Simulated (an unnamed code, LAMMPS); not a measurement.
# Site preference of O in place of S in amorphous Hg22Cd11S33 (66 atoms)

Aim: make O in place of S at several sites of amorphous Hg22Cd11S33 (66 atoms), relax each, and compare their energies.

Calculated with the unnamed code; Kohn-Sham DFT, PBE, PAW (set soft_1, large core), plane waves.

**1. Starting point**

The cell holds 66 atoms: 22 Hg, 11 Cd and 33 S. Cell: a = 12.107 Å, b = 12.107 Å, c = 12.107 Å, α = 90.0°, β = 90.0°, γ = 90.0°. 66 atoms (22 Hg, 11 Cd, 33 S) placed at random at 6.28 g/cm³, melted at 2500 K for 10 ps at fixed volume with the Stillinger-Weber II-VI potential (Zhou et al., Phys. Rev. B 88, 085309 (2013)). Quenched from 2500 K to 300 K at 5 K/ps and fixed volume, annealed at 1000 K for 50 ps, held 5 ps.

What the set-up can't give: The quench rate of 5 K/ps is many orders above laboratory rates, so the cell is likely richer in defects and strain than a real sample. The network of bonds at the start is that of the classical potential that made the cell, and needn't be the one that DFT or experiment would give. Sampling is at Γ alone, for a cell whose shortest periodic width is 12 Å. No spin–orbit coupling is included, so levels derived from the heavy atoms are approximate.

**2. Single point at the start**

The forces at the start show how far the geometry lies from a minimum of this functional.

Input file input.yaml:

```yaml
crystal:
  lattice:
    - [12.1072, 0.0, 0.0]
    - [0.0, 12.1072, 0.0]
    - [0.0, 0.0, 12.1072]
  atoms:
    - { symbol: Hg, position: [0.45463, 0.24717, 0.7971] }
    - { symbol: Hg, position: [0.17456, 0.85924, 0.56351] }
    - { symbol: Hg, position: [0.03837, 0.97847, 0.3462] }
    - { symbol: Hg, position: [0.83236, 0.86807, 0.99939] }
    - { symbol: Hg, position: [0.35953, 0.13353, 0.07696] }
    - { symbol: Hg, position: [0.04118, 0.51822, 0.17556] }
    - { symbol: Hg, position: [0.30316, 0.48699, 0.34194] }
    - { symbol: Hg, position: [0.09268, 0.03369, 0.99625] }
    - { symbol: Hg, position: [0.88042, 0.73261, 0.23864] }
    - { symbol: Hg, position: [0.23439, 0.48338, 0.66676] }
    - { symbol: Hg, position: [0.58449, 0.69703, 0.23883] }
    - { symbol: Hg, position: [0.59435, 0.99628, 0.09668] }
    - { symbol: Hg, position: [0.71563, 0.53829, 0.41176] }
    - { symbol: Hg, position: [0.9295, 0.66258, 0.57713] }
    - { symbol: Hg, position: [0.2093, 0.15724, 0.56972] }
    - { symbol: Hg, position: [0.41185, 0.00353, 0.30035] }
    - { symbol: Hg, position: [0.92301, 0.9902, 0.67787] }
    - { symbol: Hg, position: [0.84918, 0.18737, 0.12493] }
    - { symbol: Hg, position: [0.16439, 0.22446, 0.26594] }
    - { symbol: Hg, position: [0.5398, 0.24795, 0.50294] }
    - { symbol: Hg, position: [0.75855, 0.56723, 0.03694] }
    - { symbol: Hg, position: [0.25311, 0.79588, 0.13903] }
    - { symbol: Cd, position: [0.88311, 0.26005, 0.44241] }
    - { symbol: Cd, position: [0.72543, 0.4481, 0.71877] }
    - { symbol: Cd, position: [0.12188, 0.70392, 0.86587] }
    - { symbol: Cd, position: [0.35782, 0.75698, 0.50646] }
    - { symbol: Cd, position: [0.70593, 0.96012, 0.41757] }
    - { symbol: Cd, position: [0.35447, 0.93068, 0.79814] }
    - { symbol: Cd, position: [0.65044, 0.80213, 0.70547] }
    - { symbol: Cd, position: [0.51608, 0.37236, 0.17372] }
    - { symbol: Cd, position: [0.88402, 0.22883, 0.91937] }
    - { symbol: Cd, position: [0.19991, 0.37494, 0.95423] }
    - { symbol: Cd, position: [0.45025, 0.60087, 0.90262] }
    - { symbol: S, position: [0.63942, 0.19131, 0.17535] }
    - { symbol: S, position: [0.40837, 0.08247, 0.49558] }
    - { symbol: S, position: [0.8079, 0.84135, 0.57651] }
    - { symbol: S, position: [0.7134, 0.87151, 0.23029] }
    - { symbol: S, position: [0.30498, 0.33781, 0.14801] }
    - { symbol: S, position: [0.07466, 0.33657, 0.63842] }
    - { symbol: S, position: [0.30654, 0.76102, 0.92555] }
    - { symbol: S, position: [0.17688, 0.01943, 0.73356] }
    - { symbol: S, position: [0.53857, 0.42684, 0.38871] }
    - { symbol: S, position: [0.47077, 0.06798, 0.90941] }
    - { symbol: S, position: [0.34616, 0.42577, 0.83449] }
    - { symbol: S, position: [0.57011, 0.59773, 0.72782] }
    - { symbol: S, position: [0.12976, 0.67775, 0.65891] }
    - { symbol: S, position: [0.70119, 0.16445, 0.4048] }
    - { symbol: S, position: [0.08661, 0.22804, 0.86603] }
    - { symbol: S, position: [0.40974, 0.79017, 0.30126] }
    - { symbol: S, position: [0.46793, 0.88252, 0.62981] }
    - { symbol: S, position: [0.79062, 0.10425, 0.77999] }
    - { symbol: S, position: [0.00748, 0.8847, 0.87051] }
    - { symbol: S, position: [0.84322, 0.43601, 0.89542] }
    - { symbol: S, position: [0.67075, 0.92386, 0.87774] }
    - { symbol: S, position: [0.92536, 0.99741, 0.14984] }
    - { symbol: S, position: [0.8615, 0.45532, 0.55823] }
    - { symbol: S, position: [0.99855, 0.10539, 0.52255] }
    - { symbol: S, position: [0.63034, 0.2588, 0.69345] }
    - { symbol: S, position: [0.8336, 0.5199, 0.22665] }
    - { symbol: S, position: [0.02726, 0.77664, 0.40098] }
    - { symbol: S, position: [0.56532, 0.55812, 0.07764] }
    - { symbol: S, position: [0.06217, 0.52656, 0.96362] }
    - { symbol: S, position: [0.96348, 0.29919, 0.25182] }
    - { symbol: S, position: [0.17796, 0.64123, 0.27369] }
    - { symbol: S, position: [0.20688, 0.01175, 0.1937] }
    - { symbol: S, position: [0.40135, 0.55402, 0.55366] }
kpoints:
  mp_grid: { grid: [1, 1, 1] }
hamiltonian:
  xc: pbe
  pseudopotentials: { kind: paw, core: large, paw: { folder: soft_1 } }
scf:
  occupations: { method: fermi_dirac, width: 0.05 }
output:
  forces: true
```

Command:

```
$ dft run input.yaml --threads 4 --pin off --max-ram 8192MiB --backend cpu --events-out ev --progress --plain --runs-dir out
```

Numbers of over 12 decimals in the logs are rounded to 6 here.

The program printed:

```text
Engine: dft, aarch64-unknown-linux-gnu
Pseudopotentials: kind: paw
Pseudopotential: Hg, paw, valence charge 12, recommended cutoff 420 eV (normal), soft_1/Hg.paw#standard-large-core
Pseudopotential: Cd, paw, valence charge 20, recommended cutoff 420 eV (normal), soft_1/Cd.paw
Pseudopotential: S, paw, valence charge 6, recommended cutoff 420 eV (normal), soft_1/S.paw
[... 5 lines on functional and potentials left out ...]
Crystal: 66 atoms, lattice volume = 1774.725 Å³
Basis set: ecut = 420 eV, 34697 PW (Γ), exchange–correlation on 162×162×162 points (8 copies of the dense FFT grid, shifted against one another)
Bands: 407, of which v1, the nominal top of the filled ones, is band 341 counted from 1 (340 counted from 0)
Symmetry: 1 space group operations
Space group: P1 (ITA 1), of the structure as read, at distance tolerance 1.2e-4 Å
k-points: 1
[... 7 lines on functional and potentials left out ...]
Initial density: superposition of atomic densities (chi_scale 0.1, normalization cell, long waves kept (reshape's long-wave potential 0.40 eV rms))
Initial wavefunctions: pseudopotential atomic-orbital guess
Functional: x = pbe(κ = 0.804, μ = 0.219515), c = pbe(β = 0.066725)
SCF iter   1: F=—  HF=-362817.915518 eV  |F-HF|=—  |Δ(HF+E_count)|=         —  Δρ=3.49e-2  dr2=7.06e1  ethr=3.10e-3  ⟨swp⟩=7.0  Hψ=1607  notcnv=0  defer=25
preconditioner: auto → LDOS  [metal: Δε(μ)=0.105 eV  Ē_g=9.441 eV  σ=0.050 eV  W_gap=0.48  n_scr=388 (ndim 8)  ℏωp=21.5 eV  f_vac=0.077  D(μ)=20.67/eV (n_scr^D=80)  β→1.0]
SCF iter   2: F=—  HF=-362825.675036 eV  |F-HF|=—  |Δ(HF+E_count)|=    7.76e0  Δρ=4.91e-2  dr2=1.63e2  ethr=3.10e-3  ⟨swp⟩=5.0  Hψ=881  notcnv=0  defer=51  recentre
SCF iter   3: F=—  HF=-362805.031493 eV  |F-HF|=—  |Δ(HF+E_count)|=    2.06e1  Δρ=1.30e-2  dr2=1.18e1  ethr=3.10e-3  ⟨swp⟩=3.0  Hψ=847  notcnv=0  defer=45
SCF iter   4: F=—  HF=-362803.270189 eV  |F-HF|=—  |Δ(HF+E_count)|=    1.76e0  Δρ=3.90e-3  dr2=7.02e-1  ethr=1.74e-3  ⟨swp⟩=2.0  Hψ=472  notcnv=0  defer=33
automatic band count: iteration 4 solves 395 bands in place of 407: the levels show a gap, and the empty bands left out lie too high to hold charge; the band table lists the bands solved (type scf.n_extra_bands for more)
SCF iter   5: F=—  HF=-362803.155394 eV  |F-HF|=—  |Δ(HF+E_count)|=   1.15e-1  Δρ=2.05e-3  dr2=2.11e-1  ethr=1.03e-4  ⟨swp⟩=6.0  Hψ=1159  notcnv=0  defer=46
automatic band count: iteration 5 solves 407 bands in place of 395: the levels no longer show a gap clear of their residuals, so the SCF keeps every band
SCF iter   6: F=—  HF=-362803.143815 eV  |F-HF|=—  |Δ(HF+E_count)|=   1.16e-2  Δρ=1.06e-3  dr2=5.39e-2  ethr=3.09e-5  ⟨swp⟩=2.0  Hψ=470  notcnv=0  defer=45
SCF iter   7: F=—  HF=-362803.138752 eV  |F-HF|=—  |Δ(HF+E_count)|=   5.06e-3  Δρ=6.30e-4  dr2=1.97e-2  ethr=7.91e-6  ⟨swp⟩=2.0  Hψ=626  notcnv=0  defer=45
SCF iter   8: F=—  HF=-362803.137578 eV  |F-HF|=—  |Δ(HF+E_count)|=   1.17e-3  Δρ=4.00e-4  dr2=8.17e-3  ethr=2.89e-6  ⟨swp⟩=2.0  Hψ=559  notcnv=0  defer=45
SCF iter   9: F=—  HF=-362803.136612 eV  |F-HF|=—  |Δ(HF+E_count)|=   9.66e-4  Δρ=1.98e-4  dr2=1.82e-3  ethr=1.20e-6  ⟨swp⟩=2.0  Hψ=626  notcnv=0  defer=45
SCF iter  10: F=—  HF=-362803.136398 eV  |F-HF|=—  |Δ(HF+E_count)|=   2.14e-4  Δρ=1.03e-4  dr2=5.18e-4  ethr=2.68e-7  ⟨swp⟩=2.0  Hψ=627  notcnv=0  defer=45
SCF iter  11: F=—  HF=-362803.136379 eV  |F-HF|=—  |Δ(HF+E_count)|=   1.84e-5  Δρ=6.03e-5  dr2=1.66e-4  ethr=7.60e-8  ⟨swp⟩=2.0  Hψ=624  notcnv=0  defer=45
SCF iter  12: F=—  HF=-362803.136448 eV  |F-HF|=—  |Δ(HF+E_count)|=   6.90e-5  Δρ=2.52e-5  dr2=2.58e-5  ethr=2.43e-8  ⟨swp⟩=2.0  Hψ=627  notcnv=0  defer=45
SCF iter  13: F=—  HF=-362803.138953 eV  |F-HF|=—  |Δ(HF+E_count)|=   2.50e-3  Δρ=1.45e-5  dr2=8.96e-6  ethr=3.79e-9  ⟨swp⟩=2.0  Hψ=625  notcnv=0  defer=45
SCF iter  14: F=—  HF=-362803.138953 eV  |F-HF|=—  |Δ(HF+E_count)|=   7.30e-7  Δρ=8.30e-6  dr2=3.05e-6  ethr=1.31e-9  ⟨swp⟩=2.0  Hψ=608  notcnv=0  defer=45
SCF iter  15: F=—  HF=-362803.138952 eV  |F-HF|=—  |Δ(HF+E_count)|=   2.87e-7  Δρ=3.79e-6  dr2=6.29e-7  ethr=4.47e-10  ⟨swp⟩=2.0  Hψ=456  notcnv=0  defer=45
SCF iter  16: F=—  HF=-362803.138952 eV  |F-HF|=—  |Δ(HF+E_count)|=   7.57e-8  Δρ=2.00e-6  dr2=1.89e-7  ethr=9.22e-11  ⟨swp⟩=2.0  Hψ=628  notcnv=0  defer=45
SCF iter  17: F=-362803.138952 eV  HF=-362803.138952 eV  |F-HF|=3.60e-8  |Δ(HF+E_count)|=   1.77e-8  Δρ=9.40e-7  dr2=4.22e-8  ethr=1.47e-11  ⟨swp⟩=4.0  Hψ=1359  notcnv=0
SCF 1 converged in 17 iterations: F = -362803.138952 eV  dr2 = 4.22e-8
  greatest PAW one-centre occupation: 1.000 electrons in one spin orbital (limit 2), on the Cd atom at site 30 (counted from 0), in its partial waves of l = 0
SCF converged after 17 iterations
Free energy (F): -362803.138952 eV
Harris-Foulkes:  -362803.138952 eV  (|F-HF|=3.60e-8)
Internal energy: -362802.879070 eV  (E = F + TS)
E sigma→0 (E₀):  -362803.009011 eV
Entropy (-TS):   -0.259883 eV (-3.938 meV/atom)
Fermi energy:    6.370928 eV
--- Per-component energies (eV) ---
  E_band       = -5761.999789
  E_kinetic    = 15939.714490
  E_local      = -69453.984309  (includes V_loc(G=0)·N_el)
  E_nonlocal   = 4114.777476
  E_hartree    = 30802.388572
  E_xc         = -10708.235117
  E_vxc        = -8066.072693  (∫ρ·V_xc dr)
  E_paw        = -282106.381994  (= ΣΔE_a)
  E_vpaw       = -9901.210142  (= ΣTr[D̂ρ^β])
  E_aug_tail   = 0.001224  (compensation charges beyond the density's cutoff)
  E_ewald      = -51391.159412
  E_smearing   = -0.259883  (= −TS)
  E_closure    = 0.000000  (closes the sum)
  Σ components = -362803.138952   (vs F -362803.138952, Δ=0.00e0)
--- Forces (eV/Å), atoms counted from 1 ---
  atom   1  Hg     0.17000119     0.37001644     0.29687799
  atom   2  Hg    -0.92543654     1.34622578     0.79409269
  atom   3  Hg    -0.42081323     0.29812461     0.34068072
  atom   4  Hg     0.23774310     0.07350356    -0.58143790
  atom   5  Hg     0.01814432     0.14273939    -0.61036764
  atom   6  Hg     0.23696260     0.13330127    -0.35733850
  atom   7  Hg     0.64723768     0.40577999     0.59605606
  atom   8  Hg    -0.14900847     0.67318450    -0.34433979
  atom   9  Hg     0.22646821     0.09779829     0.56632594
  atom  10  Hg    -0.66743226    -0.45906893    -0.82791330
  atom  11  Hg    -0.04095635     0.02492983    -0.03324753
  atom  12  Hg     0.03236166     0.22988297    -0.27163448
  atom  13  Hg     0.12541879    -0.48267965     0.39381830
  atom  14  Hg     0.21567629    -0.24508734    -0.12062185
[...]
atom  65  S      0.36547643     0.04603836    -0.11993148
  atom  66  S     -0.67488714     0.18857272    -0.34016568
  max |Σ_I F_I| component: 5.41e-5 eV/Å
```

Wall time 42 s (4 threads of Arm Neoverse V1, shared host); peak memory 2.2 GiB; 2.7 min of CPU time.

Reading the cycles: dr2 is the Hartree energy of the density residual (eV), the measure of convergence; HF is the Harris–Foulkes estimate of the energy, which meets the free energy F at convergence.

The program notes that potentials were chosen by core size.

The r.m.s. force at the start is 0.52 eV/Å.

[end of part 1 of 3]

[Logs are printed without paths, hosts, clocks, repeated set-up lines and the standing remarks that a program may print on its own settings, such as how far it seeks lower states.]

[Hosts, paths, dates, database ids (printed as entryN), source tags and the programs' standing remarks are cut or masked in the printed files.]
